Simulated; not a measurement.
# The complex B_C-B_C in C (Fd-3m) at charge −1, part 2 of 2

How does the lattice of C (Fd-3m) respond to B_C-B_C at charge −1, and which states lie at the filling edge? The model is a cell of 216 host atoms with 2 B put on sites of the host.

Plane-wave PAW DFT, LDA; relaxation and single points of a defect supercell at fixed charge in a uniform background.

So far: Starting point; Relaxing the atoms, LDA.

### Step 3. Levels and charges at this geometry

Level of this step: plane-wave PAW DFT, LDA; single point of a charged defect supercell on the structure relaxed with LDA.

This run also reports how far each state near the gap is spread, and the spin density at the nuclei.

qm1_M1.point/input.yaml

```yaml
crystal:
  checkpoint: "../qm1_M1.relax_smeared.run"
  host: checkpoint
total_charge: -1
basis:
  ecutwfc: 420
  xc_grid: 2
hamiltonian:
  xc: lda
kpoints:
  mp_grid: { grid: [1, 1, 1] }
magnetization:
  spin_polarized: true
  initial_magnetization: 1
  spin_locking: { lock_magnetization: hard }
scf:
  occupations: { method: fermi_dirac, width: 0.01 }
  max_iter: 80
output:
  forces: true
  eigenvalues: true
  charged_corrections:
    epsilon: 5.87
    static_epsilon: 5.87
    defect_position: [0.375, 0.375, 0.375]
  eigenstates: { localisation: true }
  populations: true
  efg: {}
checkpoint:
  write: "../qm1_M1.point.run"
  compress: false
  write_wavefunctions: false
  write_every: 100000
```

Command:

```sh
> dft run input.yaml --threads 4 --pin off --max-ram 14131MiB --backend cpu --events-out ev --progress --plain --runs-dir out
```

Numbers of over 12 decimals in the logs are rounded to 6 here.

Log:

```text
[...]
crystal.checkpoint: the structure is that of <dir>, a `relax` run, at its step 6: its result, under lda at a charge of -1 e; 216 atoms read, 0 with a starting moment; no density is read with it (checkpoint.read); crystal.structure_sha256 for this input is
[...]
Crystal: 216 atoms, lattice volume = 1189.395 Å³
Basis set: ecut = 420 eV, 23127 PW (Γ), exchange–correlation on 144×144×144 points (8 copies of the dense FFT grid, shifted against one another)
Bands: 648, of which v1, the nominal top of the filled ones, is band 432 counted from 1 (431 counted from 0)
Symmetry: 1 space group operations
[...]
k-points: 1
[...]
Starting moments: Σ|m| = 1 μB on 216 of 216 sites
[...]
SCF iter   1: F=—  HF=-52358.213129 eV  |F-HF|=—  |Δ(HF+E_count)|=         —  Δρ=7.54e-2 (↑7.54e-2 ↓7.49e-2)  dr2=2.13e2  dr2_m=4.51e-3  M=1.000 μB ∫|m|=1.002 μB  β_m=0.30  ethr=3.10e-3  ⟨swp⟩=5.0  Hψ=5284  notcnv=0  defer=136
[...]
SCF iter   9: F=-52281.701508 eV  HF=-52281.701508 eV  |F-HF|=1.02e-9  |Δ(HF+E_count)|=   2.15e-8  Δρ=4.30e-7 (↑3.46e-7 ↓4.30e-7)  dr2=3.81e-9  dr2_m=3.78e-10  M=1.000 μB ∫|m|=1.051 μB  ethr=1.16e-11  ⟨swp⟩=14.0  Hψ=7494  notcnv=0
SCF 1 converged in 9 iterations: F = -52281.701508 eV  dr2 = 3.81e-9
[...]
SCF converged after 9 iterations
Stability checked in part: among states of this total moment the steps that led to this state did not find it unstable. No probe was made; neither looks for a lower state of another moment (fixed_total_moment; see scf.lower_state_search)
Magnetization: 1.0000 μB (432.0000 up, 431.0000 down)
Absolute magnetization: 1.0517 μB (∫|ρ↑−ρ↓|, with the PAW one-centre terms)
[...]
Per-site moments (μB) at R_I (Å): [(0.00109974, 0.630572), (0.00205128, 0.630693), (0.00205071, 0.630670), [... 213 left out ...]
Free energy (F): -52281.701508 eV
[...]
Internal energy: -52281.701508 eV  (E = F + TS)
E sigma→0 (E₀):  -52281.701508 eV
Fermi energy:    14.550496 (↑ 16.023641, ↓ 14.265307) eV
[...]
--- Forces (eV/Å), atoms counted from 1 ---
  atom   1  C      0.00058337    -0.00020747     0.00025028
  atom   2  C      0.00228052     0.00096666    -0.00004088
  [... 13 atoms left out ...]
  atom  16  C     -0.00153328     0.00168705    -0.00209738
  [... 14 atoms left out ...]
  atom  31  C     -0.00058545    -0.00454862    -0.00024237
  [... 4 atoms left out ...]
  atom  36  C      0.00244634     0.00154844    -0.00030762
  [... 41 atoms left out ...]
  atom  78  C     -0.00796186     0.00141869     0.00030929
  [... 19 atoms left out ...]
  atom  98  C      0.00010903     0.00384768    -0.00074952
  [... 6 atoms left out ...]
  atom 105  B      0.00176248    -0.00260317     0.00146140
  atom 106  C      0.00572986    -0.00405855     0.00562922
  atom 107  C     -0.00122236     0.00686273     0.00277153
  atom 108  C      0.00390844    -0.00185040    -0.00077056
  atom 109  B     -0.00061062     0.00915311    -0.00606512
  [... 107 atoms left out ...]
  max |Σ_I F_I| component: 2.96e-6 eV/Å
--- PAW observables at the nuclei: V_zz in 10²¹ V/m², potentials from the cell's mean, atoms counted from 1 ---
  [... 30 lines on atoms farther from the defect left out ...]
  atom  16  C  V_zz =    -3.051449   η = 0.1765   by run symmetry: allowed
            electrostatic potential = -421.283679 V   contact ρ = 849.712195 e/Å³   contact ρ_s (e/Å³): all electrons +0.007653, valence +0.025117
  [... 28 lines on atoms farther from the defect left out ...]
  atom  31  C  V_zz =    -3.051103   η = 0.1772   by run symmetry: allowed
[...]
atom  36  C  V_zz =    -0.467243   η = 0.4500   by run symmetry: allowed
[...]
atom  78  C  V_zz =    -3.050054   η = 0.1774   by run symmetry: allowed
[...]
atom  98  C  V_zz =    -0.467969   η = 0.4509   by run symmetry: allowed
[...]
atom 105  B  V_zz =    +1.312491   η = 0.0008   by run symmetry: allowed
[...]
atom 106  C  V_zz =    -3.050159   η = 0.1773   by run symmetry: allowed
[...]
atom 107  C  V_zz =    -3.050960   η = 0.1774   by run symmetry: allowed
[...]
atom 108  C  V_zz =    -3.051858   η = 0.1764   by run symmetry: allowed
[...]
atom 109  B  V_zz =    +1.312347   η = 0.0011   by run symmetry: allowed
[...]
--- Charged-cell corrections in eV (Makov–Payne, q = -1.000 e, ε = 5.870) ---
[...]
E_corr1          = +0.328458  (monopole, q²α_M/2εL)
[...]
--- Band table (eV) ---
[...]
--- Löwdin populations: 216 sites ---
  site symbol       q [e]    m [muB]
     0      C      3.9900     0.0018
     1      C      3.9890     0.0036
  [... 13 atoms left out ...]
    15      C      4.0725     0.0125
  [... 14 atoms left out ...]
    30      C      4.0725     0.0125
  [... 4 atoms left out ...]
    35      C      3.9797     0.0032
  [... 41 atoms left out ...]
    77      C      4.0725     0.0126
  [... 19 atoms left out ...]
    97      C      3.9797     0.0031
  [... 6 atoms left out ...]
   104      B      3.0481     0.2870
   105      C      4.0725     0.0126
   106      C      4.0725     0.0125
   107      C      4.0725     0.0125
   108      B      3.0481     0.2869
  [... 107 atoms left out ...]
  spilling = 0.003226 (of n_electrons = 863.000000)
```

Wall time 1.7 min (4 threads of Arm Neoverse V1, shared host); peak memory 3.6 GiB.

From eigenstates.tsv, first k-point; energies on the run's zero. The participation number counts the atoms that a state is spread over, of 216; bands count from 0.

| spin | band | energy (eV) | occupation | participation | largest share on | share |
| --- | --- | --- | --- | --- | --- | --- |
| down | 425 | 12.377 | 1.00 | 96.7 | C78 | 0.02 |
| down | 426 | 12.683 | 1.00 | 58.8 | C31 | 0.06 |
| down | 427 | 12.684 | 1.00 | 58.8 | C108 | 0.05 |
| down | 428 | 13.366 | 1.00 | 156.6 | B105 | 0.03 |
| down | 429 | 13.721 | 1.00 | 145.1 | C31 | 0.03 |
| down | 430 | 13.722 | 1.00 | 144.9 | C78 | 0.02 |
| down | 431 | 14.802 | 0.00 | 8.9 | B105 | 0.23 |
| down | 432 | 17.762 | 0.00 | 191.9 | C1 | 0.01 |
| down | 433 | 17.762 | 0.00 | 192.0 | C196 | 0.01 |
| down | 434 | 17.773 | 0.00 | 192.3 | C1 | 0.01 |
| down | 435 | 17.774 | 0.00 | 189.7 | C155 | 0.01 |
| up | 426 | 12.647 | 1.00 | 60.1 | C31 | 0.06 |
| up | 427 | 12.647 | 1.00 | 60.1 | C108 | 0.05 |
| up | 428 | 13.266 | 1.00 | 92.1 | B105 | 0.06 |
| up | 429 | 13.704 | 1.00 | 154.6 | C31 | 0.03 |
| up | 430 | 13.705 | 1.00 | 154.4 | C78 | 0.02 |
| up | 431 | 14.299 | 1.00 | 14.1 | B105 | 0.18 |
| up | 432 | 17.759 | 0.00 | 192.3 | C1 | 0.01 |
| up | 433 | 17.760 | 0.00 | 192.4 | C196 | 0.01 |
| up | 434 | 17.768 | 0.00 | 193.0 | C1 | 0.01 |
| up | 435 | 17.771 | 0.00 | 190.3 | C155 | 0.01 |
| up | 436 | 17.771 | 0.00 | 189.9 | C71 | 0.01 |

Under LDA at the zone centre alone, the highest filled state is spin up, spread over 14 of 216 atoms, and the lowest empty one, 0.50 eV above it, is spin down, spread over 9 of 216 atoms.

Löwdin populations of the atoms near the centre, and their excess over far atoms of the same element, which can also hold differences between inequivalent host sites (the log counts sites from 0):

| atom | distance from the centre (Å) | electrons | excess |
| --- | --- | --- | --- |
| B105 | 0.86 | 3.048 | - |
| B109 | 0.86 | 3.048 | - |
| C31 | 1.96 | 4.073 | 0.082 |
| C16 | 1.96 | 4.073 | 0.082 |
| C106 | 1.96 | 4.072 | 0.082 |
| C78 | 1.96 | 4.072 | 0.082 |
| C108 | 1.96 | 4.072 | 0.082 |
| C107 | 1.97 | 4.073 | 0.082 |

The largest moments in the atoms' spheres: B105 0.11, B109 0.11, C74 0.02, C110 0.02, C27 0.02, C12 0.02 μB.

Contact couplings A = (2/3) μ0 ge μB gN μN ρs / (2S h), for each element's most abundant magnetic isotope:

| atom | isotope | distance from the centre (Å) | contact spin density (e/Å³) | A (MHz) |
| --- | --- | --- | --- | --- |
| C110 | 13C | 3.16 | 0.0823 | 13.7 |
| C74 | 13C | 3.16 | 0.0823 | 13.7 |
| C111 | 13C | 3.17 | 0.0823 | 13.7 |
| C27 | 13C | 3.16 | 0.0822 | 13.7 |
| C12 | 13C | 3.16 | 0.0822 | 13.7 |
| C112 | 13C | 3.16 | 0.0821 | 13.7 |
| B109 | 11B | 0.86 | 0.0387 | 8.2 |
| B105 | 11B | 0.86 | 0.0385 | 8.2 |
| C77 | 13C | 4.40 | 0.0179 | 3.0 |
| C137 | 13C | 4.40 | 0.0179 | 3.0 |

From the caveats of place-levels on the LDA run of this state at the zone centre alone, each cut to its opening words:

- charge −1 (1 μB): its only k-point is the zone centre, where a defect's energies can be off by tenths of an eV or more

### Step 4. Outcome

| Property | Result |
| --- | --- |
| charge | −1 |
| total moment | 1.00 μB, locked in the input |
| energy gained in the first finished relaxation of this state as set up | 13.51 eV, from the randomly displaced start |
| largest displacement from the ideal sites | 0.10 Å |
| atoms nearest to the centre | B 0.86, B 0.86, C 1.96, C 1.96, C 1.96, C 1.96, C 1.96, C 1.97 Å |
| correction by place-levels, image charge and alignment (LDA) | 0.34 eV |
| highest filled state at the first k-point | spin up, spread over 14 of 216 atoms |
| lowest empty state at the first k-point | 0.50 eV above it, spin down, spread over 9 of 216 atoms |
| largest contact hyperfine coupling | 13.7 MHz (13C, C110) |

In words: At charge −1 the cell relaxes by 13.51 eV from its start (a figure that depends in part on that start) in its first finished relaxation; after the last one (LDA) atoms stand up to 0.10 Å from the ideal sites; at the first k-point the highest filled state is spread over 14 of 216 atoms and the lowest empty one lies 0.50 eV above it. place-levels (LDA) holds charge −1 at 1 μB, and puts (0/−1) at 1.13 eV above the valence top, with a gap of 4.17 eV. The energy fell by 13.511 eV from the randomly displaced start; against the sites as typed, B105 ends farthest off, by 0.10 Å, once the mean shift is taken out. Against a neutral run at the same places, place-levels reads the difference in charge as narrow (1.70 Å where it is widest against the cell, wide from 1.84 Å); the carrier so read can be that of either run. Keep in mind: LDA makes the gap too small and tends to spread out bound carriers.

[Logs are printed without paths, hosts, clocks, repeated set-up lines and the standing remarks that a program may print on its own settings, such as how far it seeks lower states.]

[Hosts, paths, dates, database ids (printed as entryN), source tags and the programs' standing remarks are cut or masked in the printed files.]

[A defect's name tells the site on which it was built; relaxed atoms can leave that site.]

[For some hosts the program warned that the k-mesh of the response run may be too coarse for force constants and the static dielectric constant; such warnings are not shown here.]
